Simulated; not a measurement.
**The substitutional impurity Cl_O in SiO2 (P3_221) at charge 0**

One charge state (0) of a substitutional impurity in SiO2 (P3_221), run in a cell of 72 host atoms with 1 O taken out and 1 Cl put in.

Program: an electronic-structure code. Level of theory: plane-wave PAW DFT, PBEsol, HSE06 and PBE0; relaxation and single points of a defect supercell. Results are calculated unless marked as measured.

This is a report of a sequence of runs, with most program output left out.

**1. The structure**

The cell holds 72 atoms: 24 Si, 47 O and 1 Cl. Its edges and angles: a = 9.896 Å, b = 9.896 Å, c = 10.882 Å, α = 90.0°, β = 90.0°, γ = 120.0°. It derives from SiO2 (space group P3_221). Nearest the centre at fractional (0.294, 0.427, 0.441): Cl5 at 0.00 Å, Si11 at 1.62 Å, Si21 at 1.62 Å, O17 at 2.63 Å, O7 at 2.64 Å, O25 at 2.64 Å, O27 at 2.65 Å, O4 at 2.67 Å.

Screening for the image-charge correction: ε∞ = (2.49, 2.49, 2.52), ε0 = (4.63, 4.63, 4.85), from a response run on this crystal (DFPT, PBEsol) at that run's own cell.

The cell's shortest repeat is 9.9 Å.

The total moment is held at 1 μB.

**2. Relaxation, PBEsol**

Each atom starts 0.05 Å or so off its site in a random direction. Forces are taken at one point at (¼, ¼, ¼). The electron count is odd, so at least one spin is unpaired; this run locks the moment at 1 μB.

The input, q0_M1.relax/input.yaml:

```yaml
crystal:
  lattice:
    - [4.94823701, 0.0, 0.0]
    - [-2.4741185, 4.28529895, 0.0]
    - [0.0, 0.0, 5.44124108]
  atoms:
    - { symbol: Si, position: [0.0, 0.470263, 0.333333] }
    - { symbol: Si, position: [0.529737, 0.529737, 0.0] }
    - { symbol: Si, position: [0.470263, 0.0, 0.666667] }
    - { symbol: O, position: [0.145358, 0.732865, 0.547981] }
    - { symbol: O, position: [0.587508, 0.854642, 0.881314] }
    - { symbol: O, position: [0.267135, 0.412492, 0.214648] }
    - { symbol: O, position: [0.412492, 0.267135, 0.785352] }
    - { symbol: O, position: [0.854642, 0.587508, 0.118686] }
    - { symbol: O, position: [0.732865, 0.145358, 0.452019] }
  supercell: [2, 2, 2]
  defects: [{ substitution: { at: 4, symbol: Cl } }]
basis:
  ecutwfc: 420
  xc_grid: 2
hamiltonian:
  xc: pbesol
  pseudopotentials: { kind: paw, paw: { folder: soft_1 }, xc_functional: pbe }
kpoints:
  mp_grid: { grid: [1, 1, 1], shift: [0.25, 0.25, 0.25] }
magnetization:
  spin_polarized: true
  initial_magnetization: 1
  spin_locking: { lock_magnetization: hard }
scf:
  occupations: { method: fixed }
  max_iter: 100
output:
  forces: true
  charged_corrections:
    epsilon: [2.49, 2.49, 2.52]
    static_epsilon: [4.63, 4.63, 4.85]
    defect_position: [0.293754, 0.427321, 0.440657]
relax:
  f_tol: 0.02
  max_steps: 60
  random_displacement: { amplitude: 0.05, seed: 6290 }
checkpoint:
  write: "../q0_M1.relax.run"
  compress: false
  write_wavefunctions: true
  write_every: 100000
```

On the command line:

```console
> dft run input.yaml --threads 8 --pin off --max-ram 18841MiB --backend cpu --events-out ev --progress --plain --runs-dir out
```

Run time: 3.8 min. Hardware: 8 threads of Arm Neoverse V1, shared host; peak memory 2.8 GiB; 29 min of CPU time.

The steps of the relaxation:

```tsv
step	energy less that of the first step (eV)	largest force component (eV/Å)
1	0.0000	16.1298
2	-7.6862	7.0508
3	-10.8577	1.3659
4	-11.4962	0.7380
5	-11.7201	0.4990
6	-11.7925	0.4128
7	-11.9354	0.3336
8	-12.0576	0.3535
9	-12.1748	0.4130
10	-12.3063	0.7080
11	-12.3013	0.9771
12	-12.3635	0.3473
13	-12.3857	0.2169
14	-12.3827	0.2787
15	-12.4028	0.0547
16	-12.4040	0.0387
17	-12.4038	0.0582
18	-12.4050	0.0176
```

Relaxation steps 11, 14, 17 were tried and not accepted.

The atoms that moved most (Å, from the sites as typed, ahead of the random displacement, the mean shift of all atoms taken out):

```tsv
atom	dx	dy	dz	length
Cl5	0.742	0.676	-0.487	1.115
O27	-0.538	0.237	-0.442	0.736
O15	0.049	-0.312	0.278	0.421
O26	0.040	0.275	-0.209	0.347
Si21	-0.139	0.198	-0.242	0.343
Si11	-0.146	-0.152	0.166	0.269
O61	0.240	0.010	0.044	0.244
Si55	-0.111	0.117	-0.170	0.234
```

The largest force component ends at 0.0176 eV/Å, within the tolerance of 0.02 eV/Å. The energy fell by 12.40 eV, counted from the randomly displaced start.

Neighbours of Cl5 at the end:

```tsv
atom	distance (Å)
Si21	2.047
Si11	2.599
O27	2.746
O61	2.787
O17	2.884
O25	2.956
O40	3.002
O69	3.112
O4	3.130
```

Among the bonds that opened: Si11–Cl5 1.62 to 2.60 Å.

**3. Relaxing the atoms, HSE06**

A change of functional changes the forces, most of all where a carrier localises, so the structure is relaxed again under HSE06.

The sampling is now the zone centre alone.

The input, q0_M1.hrelax/input.yaml:

```yaml
crystal:
  checkpoint: "../q0_M1.relax.run"
  host: checkpoint
basis:
  ecutwfc: 420
  xc_grid: 2
hamiltonian:
  xc: hse06
  pseudopotentials: { kind: paw, paw: { folder: soft_1 } }
kpoints:
  mp_grid: { grid: [1, 1, 1] }
magnetization:
  spin_polarized: true
  initial_magnetization: 1
  spin_locking: { lock_magnetization: hard }
scf:
  occupations: { method: fixed }
  max_iter: 100
output:
  forces: true
  charged_corrections:
    epsilon: [2.49, 2.49, 2.52]
    static_epsilon: [4.63, 4.63, 4.85]
    defect_position: [0.293754, 0.427321, 0.440657]
relax:
  f_tol: 0.03
  max_steps: 40
  escape_saddle: false
checkpoint:
  read: "../q0_M1.relax.run"
  write: "../q0_M1.hrelax.run"
  compress: false
  write_wavefunctions: true
  write_every: 100000
```

Wall time 18 min (8 threads); peak memory 2.7 GiB; 2.2 h of CPU time.

Relaxation path:

```tsv
step	energy less that of the first step (eV)	largest force component (eV/Å)
1	0.0000	0.4866
2	-0.0732	0.3058
3	-0.1527	0.5337
4	-0.1686	0.3784
5	-0.1767	0.4441
6	-0.1933	0.0733
7	-0.1933	0.0734
8	-0.1738	0.6029
9	-0.1980	0.0966
10	-0.1516	0.2565
11	-0.1967	0.3420
12	-0.2010	0.0224
```

Relaxation steps 8, 10, 11 were tried and not accepted.

The atoms that moved most (Å):

```tsv
atom	dx	dy	dz	length
Cl5	0.022	-0.041	-0.092	0.103
O27	-0.064	0.057	0.023	0.089
O25	0.024	-0.060	0.053	0.084
O24	-0.050	0.032	-0.055	0.081
O62	-0.060	-0.022	0.048	0.080
O40	0.058	0.025	-0.038	0.074
O7	0.040	-0.039	0.047	0.073
O23	0.016	-0.060	-0.037	0.072
```

The largest force component ends at 0.0224 eV/Å, within the tolerance of 0.03 eV/Å. The energy fell by 0.20 eV.

Neighbours of Cl5 at the end:

```tsv
atom	distance (Å)
Si21	2.037
Si11	2.633
O27	2.725
O61	2.811
O17	2.902
O25	2.951
O40	2.984
O4	3.104
```

**4. Single point on the relaxed structure**

This run also reports how far each state near the gap is spread, and the spin density at the nuclei.

The input, q0_M1.hyb/input.yaml:

```yaml
crystal:
  checkpoint: "../q0_M1.hrelax.run"
  host: checkpoint
basis:
  ecutwfc: 420
  xc_grid: 2
hamiltonian:
  xc: hse06
  pseudopotentials: { kind: paw, paw: { folder: soft_1 } }
kpoints:
  mp_grid: { grid: [1, 1, 1] }
magnetization:
  spin_polarized: true
  initial_magnetization: 1
  spin_locking: { lock_magnetization: hard }
scf:
  occupations: { method: fixed }
  max_iter: 100
output:
  forces: true
  charged_corrections:
    epsilon: [2.49, 2.49, 2.52]
    static_epsilon: [4.63, 4.63, 4.85]
    defect_position: [0.293754, 0.427321, 0.440657]
  eigenvalues: true
  eigenstates: { localisation: true }
  populations: true
  efg: {}
  write_density: true
  write_potential: true
  volumetric_format: npy
checkpoint:
  read: "../q0_M1.hrelax.run"
  write: "../q0_M1.hyb.run"
  compress: false
  write_wavefunctions: false
  write_every: 100000
```

Run time: 92 s. Hardware: 8 threads; peak memory 2.5 GiB.

States next to the filling edge at the first k-point, on the run's own zero (eigenstates.tsv). The participation number counts the atoms that a state is spread over, of 72; bands count from 0.

```tsv
spin	band	energy (eV)	occupation	participation	largest share on	share
down	186	1.003	1.00	29.0	O42	0.07
down	187	1.034	1.00	21.0	Cl5	0.12
down	188	1.069	1.00	24.6	O54	0.08
down	189	1.127	1.00	29.2	O17	0.09
down	190	1.175	1.00	24.7	Cl5	0.10
down	191	1.302	1.00	10.5	Cl5	0.24
down	192	8.123	0.00	5.6	Si11	0.39
down	193	9.233	0.00	35.5	Si11	0.12
down	194	10.669	0.00	14.6	Si21	0.18
down	195	10.865	0.00	52.0	Cl5	0.05
down	196	11.086	0.00	50.1	O44	0.04
up	187	1.020	1.00	29.3	Cl5	0.07
up	188	1.058	1.00	27.9	O54	0.07
up	189	1.113	1.00	30.4	O17	0.09
up	190	1.151	1.00	28.5	O31	0.06
up	191	1.243	1.00	17.9	Cl5	0.15
up	192	5.236	1.00	3.2	Si11	0.51
up	193	9.031	0.00	67.0	O62	0.02
up	194	10.531	0.00	13.1	Si21	0.17
up	195	10.766	0.00	38.4	Si11	0.07
up	196	11.043	0.00	52.8	O44	0.04
up	197	11.212	0.00	48.4	O25	0.05
```

Under HSE06 at the zone centre alone, the highest filled state is spin up, spread over 3 of 72 atoms, and the lowest empty one, 2.89 eV above it, is spin down, spread over 6 of 72 atoms.

Valence electrons by atom (Löwdin), nearest atoms first, with the excess over far atoms of the same element, which can also hold differences between inequivalent host sites (the log counts sites from 0):

```tsv
atom	distance from the centre (Å)	electrons	excess
Cl5	1.15	7.125	-
Si11	1.81	2.692	0.489
Si21	1.95	2.347	0.144
O4	2.62	6.772	-0.016
O17	2.64	6.789	0.000
O25	2.64	6.776	-0.012
O7	2.74	6.778	-0.011
O15	3.05	6.768	-0.020
```

The largest moments in the atoms' spheres: Si11 0.10, O15 0.08, Cl5 0.08, O7 0.03, O17 0.02, Si3 0.00 μB.

Isotropic hyperfine couplings from the contact spin densities (Fermi contact term with core polarisation, no dipolar part), the largest:

```tsv
atom	isotope	distance from the centre (Å)	contact spin density (e/Å³)	A (MHz)
Si11	29Si	1.81	9.67	-1273.0
Cl5	35Cl	1.15	1.44	93.8
O7	17O	2.74	1.02	-92.0
O15	17O	3.05	0.702	-63.1
O17	17O	2.64	0.537	-48.3
Si3	29Si	4.13	0.255	-33.5
Si46	29Si	4.20	0.153	-20.2
O53	17O	3.47	0.0966	-8.7
Si10	29Si	3.68	-0.0460	6.1
O51	17O	5.15	0.0498	-4.5
```

Spin density in the bc plane at fractional x = 0.294, through the centre, with atoms of Si and O within 0.45 Å of it.

Ten even steps from '_' (0.00 e/Å³) to '@' (0.19 e/Å³), each cell a mean:
```
________________________________________________________
________________________________________________________
________________________________________________________
________________________________________________________
________________________________________________________
________________________________________________________
________________________________________________________
________________________________________________________
________________________________________________________
__________________::::..________________________________
________________::****--..______________________________
________________==@@@@==..______________________________
______________..==%%**::________________________________
______________..::--..__________________________________
________________________________________________________
________________________________________________________
________________________________________________________
________________________________________________________
________________________________________________________
________________________________________________________
________________________________________________________
________________________________________________________
________________________________________________________
________________________________________________________
```
Columns run along b (9.9 Å), rows up along c (10.9 Å). Atoms in or near the plane, at fractional coordinates: Si at (0.27, 0.00), Si at (0.24, 0.52), O at (0.43, 0.94), Si at (0.78, 0.99), O at (0.92, 0.44), O at (0.61, 0.19), Si at (0.76, 0.50), O at (0.94, 0.94).

Valence density in the bc plane at fractional x = 0.294, through the centre, with atoms of Si and O within 0.45 Å of it. It is the smooth field of the valence electrons, not physical close to the nuclei.

Values in e/Å³, 13 rows by 16 columns, each cell a mean:
```
0.7 0.2 0.4 0.6 0.3 0.7 4.1 4.6 0.6 0.2 0.4 0.6 0.3 0.6 3.6 4.8
0.5 0.3 0.9 0.9 0.3 0.2 1.1 1.5 0.4 0.4 0.9 0.9 0.3 0.2 1.3 1.9
0.6 0.5 0.2 0.1 0.0 0.0 0.1 0.3 0.7 0.5 0.2 0.1 0.0 0.0 0.1 0.3
1.3 0.8 0.1 0.0 0.0 0.0 0.0 0.4 1.4 0.8 0.1 0.0 0.0 0.0 0.0 0.3
0.2 0.2 0.1 0.1 0.1 0.1 0.0 0.1 0.3 0.2 0.1 0.1 0.1 0.1 0.0 0.1
0.0 0.0 0.1 0.4 0.4 0.2 0.1 0.0 0.0 0.0 0.1 0.3 0.3 0.2 0.1 0.1
0.2 0.1 0.2 0.3 0.3 0.3 0.2 0.1 0.1 0.1 0.2 0.3 0.2 0.6 2.3 1.7
0.5 0.2 0.5 0.4 0.2 0.2 0.4 0.5 0.3 0.2 0.4 0.5 0.2 0.8 4.2 3.4
0.3 0.3 0.3 0.1 0.0 0.1 0.3 0.6 0.5 0.3 0.3 0.2 0.1 0.1 0.3 0.5
1.2 1.0 0.2 0.0 0.0 0.0 0.1 0.2 0.6 1.3 0.6 0.1 0.0 0.0 0.0 0.3
0.5 0.5 0.1 0.0 0.0 0.0 0.0 0.1 1.1 4.5 2.0 0.2 0.0 0.0 0.0 0.1
0.0 0.0 0.1 0.2 0.2 0.1 0.0 0.0 0.2 0.6 0.4 0.1 0.2 0.1 0.0 0.0
0.1 0.0 0.1 0.3 0.3 0.3 0.5 0.5 0.1 0.0 0.1 0.2 0.2 0.2 0.4 0.4
```
Columns run along b (9.9 Å), rows up along c (10.9 Å). Atoms in or near the plane, at fractional coordinates: Si at (0.27, 0.00), Si at (0.24, 0.52), O at (0.43, 0.94), Si at (0.78, 0.99), O at (0.92, 0.44), O at (0.61, 0.19), Si at (0.76, 0.50), O at (0.94, 0.94).

Electrostatic potential energy in the bc plane at fractional x = 0.294, through the centre, with atoms of Si and O within 0.45 Å of it. With pseudopotentials it is smooth inside the atoms' cores, unlike the true potential.

Values in eV, 13 rows by 16 columns, each cell a mean:
```
  1   6   4  -8 -22 -18 -28 -28   2   6   5 -10 -23 -21 -26 -28
-21 -13  -2   0   6   6  -4 -16 -22 -11  -1   1   3   5  -5 -17
-24 -16   4   9  10   9   6  -7 -25 -13   5   9  10   9   7  -4
 -8   0   8   9  10  10   9   6 -10   0   8   9  10  10   9   7
  9   9   8   7   7   8   9  10   9   9   8   8   7   8   9  10
 10   9   6  -7 -18  -6   7  10  10   9   6  -4 -17  -9   6   9
  8   8   5 -13 -28 -12   6   8   9   9   5 -16 -27 -24 -15  -7
 -6   0   5   4   2   4   5   2   2   3   5   1  -5  -4 -25 -24
-30 -17   4   9   9   9   6  -3 -22 -22   0   7   8   9   5 -11
-12  -6   7   9  10   9   8   2 -14 -21   0   8   9   9   8   2
  6   6   9   9   9   9   9   8  -3 -30 -12   9   9   9   9   9
 10   9   8   5   1   3   7   9   9   4   6   6   3   5   8  10
 10   9   6 -13 -24 -23  -1   6  10   9   6 -10 -23 -21   1   7
```
Columns run along b (9.9 Å; values clipped at the 3rd and 97th percentile), rows up along c (10.9 Å). Atoms in or near the plane, at fractional coordinates: Si at (0.27, 0.00), Si at (0.24, 0.52), O at (0.43, 0.94), Si at (0.78, 0.99), O at (0.92, 0.44), O at (0.61, 0.19), Si at (0.76, 0.50), O at (0.94, 0.94).

**5. Single point on the relaxed structure**

The energy is taken again at one point at (¼, ¼, ¼), on the same structure.

The sampling is now one point at (¼, ¼, ¼).

q0_M1.hybq/input.yaml, as its differences from q0_M1.hyb/input.yaml of step 4:

```diff
@@ -10,3 +10,3 @@
 kpoints:
-  mp_grid: { grid: [1, 1, 1] }
+  mp_grid: { grid: [1, 1, 1], shift: [0.25, 0.25, 0.25] }
 magnetization:
@@ -25,11 +25,5 @@
   eigenvalues: true
-  eigenstates: { localisation: true }
-  populations: true
-  efg: {}
-  write_density: true
-  write_potential: true
-  volumetric_format: npy
 checkpoint:
   read: "../q0_M1.hrelax.run"
-  write: "../q0_M1.hyb.run"
+  write: "../q0_M1.hybq.run"
   compress: false
```

Wall time 6.1 min (8 threads); peak memory 4.3 GiB.

Under HSE06 at one point at (¼, ¼, ¼) the largest force component on this structure is 0.03 eV/Å. Filled and empty levels lie 3.03 eV apart.

The largest moments in the atoms' spheres: Si11 0.11, O15 0.08, Cl5 0.08, O7 0.03, O17 0.02, O53 0.00 μB.

**6. Single point, PBE0**

PBE0 on the same structure is run to see how far the result rests on the functional; the sampling changes too, to the zone centre alone, so differences hold both changes.

The sampling is now the zone centre alone.

q0_M1.hyb2/input.yaml, as its differences from q0_M1.hybq/input.yaml of step 5:

```diff
@@ -7,6 +7,6 @@
 hamiltonian:
-  xc: hse06
+  xc: pbe0
   pseudopotentials: { kind: paw, paw: { folder: soft_1 } }
 kpoints:
-  mp_grid: { grid: [1, 1, 1], shift: [0.25, 0.25, 0.25] }
+  mp_grid: { grid: [1, 1, 1] }
 magnetization:
@@ -27,3 +27,3 @@
   read: "../q0_M1.hrelax.run"
-  write: "../q0_M1.hybq.run"
+  write: "../q0_M1.hyb2.run"
   compress: false
```

The job ended after 1.9 min (8 threads; peak memory 2.5 GiB).

Under PBE0 at the zone centre alone the largest force component on this structure is 0.03 eV/Å. Filled and empty levels lie 3.66 eV apart, against 2.89 eV under HSE06 at the same k-points.

The largest moments in the atoms' spheres: Si11 0.10, O15 0.08, Cl5 0.08, O7 0.03, O17 0.02, Si3 0.00 μB.

**7. What came out**

| Item | Value |
| --- | --- |
| charge | 0 |
| total moment | 1.00 μB, locked in the input |
| energy gained in the first finished relaxation of this state as set up | 12.40 eV, from the randomly displaced start |
| largest displacement from the ideal sites (HSE06) | 1.16 Å, counted against the far atoms |
| neighbours of Cl5 (HSE06) | Si 2.04, Si 2.63, O 2.73, O 2.81, O 2.90, O 2.95, O 2.98 Å |
| move of Cl5 off its site | 1.16 Å |
| highest filled state at the first k-point | spin up, spread over 3 of 72 atoms |
| lowest empty state at the first k-point | 2.89 eV above it, spin down, spread over 6 of 72 atoms |
| largest moment in an atom's sphere | 0.10 μB on Si11, 1.8 Å from the centre |
| largest contact hyperfine coupling | -1273 MHz (29Si, Si11) |
| largest moment in an atom's sphere | 0.11 μB on Si11, 1.8 Å from the centre |
| largest moment in an atom's sphere | 0.10 μB on Si11, 1.8 Å from the centre |

In words: At charge 0 the cell relaxes by 12.40 eV from its start (a figure that depends in part on that start) in its first finished relaxation; after the last one (HSE06) atoms stand up to 1.16 Å from the ideal sites; at the first k-point the highest filled state is spread over 3 of 72 atoms and the lowest empty one lies 2.89 eV above it. The energy fell by 12.405 eV from the randomly displaced start; against the sites as typed, Cl5 ends farthest off, by 1.12 Å, once the mean shift is taken out. Cl5 ends 1.12 Å from where it was put, so the defect's name tells the start alone. Under HSE06, first to last step the energy falls by 0.201 eV; the largest move, 0.10 Å, is that of Cl5. Keep in mind: sampling at the zone centre alone can move energies of charged and open-shell states by tenths of an eV or more in cells of this size; the structures are those of HSE06.

[Logs are printed without paths, hosts, clocks, repeated set-up lines and the standing remarks that a program may print on its own settings, such as how far it seeks lower states.]

[Hosts, paths, dates, database ids (printed as entryN), source tags and the programs' standing remarks are cut or masked in the printed files.]

[A defect's name tells the site on which it was built; relaxed atoms can leave that site.]

[For some hosts the program warned that the k-mesh of the response run may be too coarse for force constants and the static dielectric constant; such warnings are not shown here.]
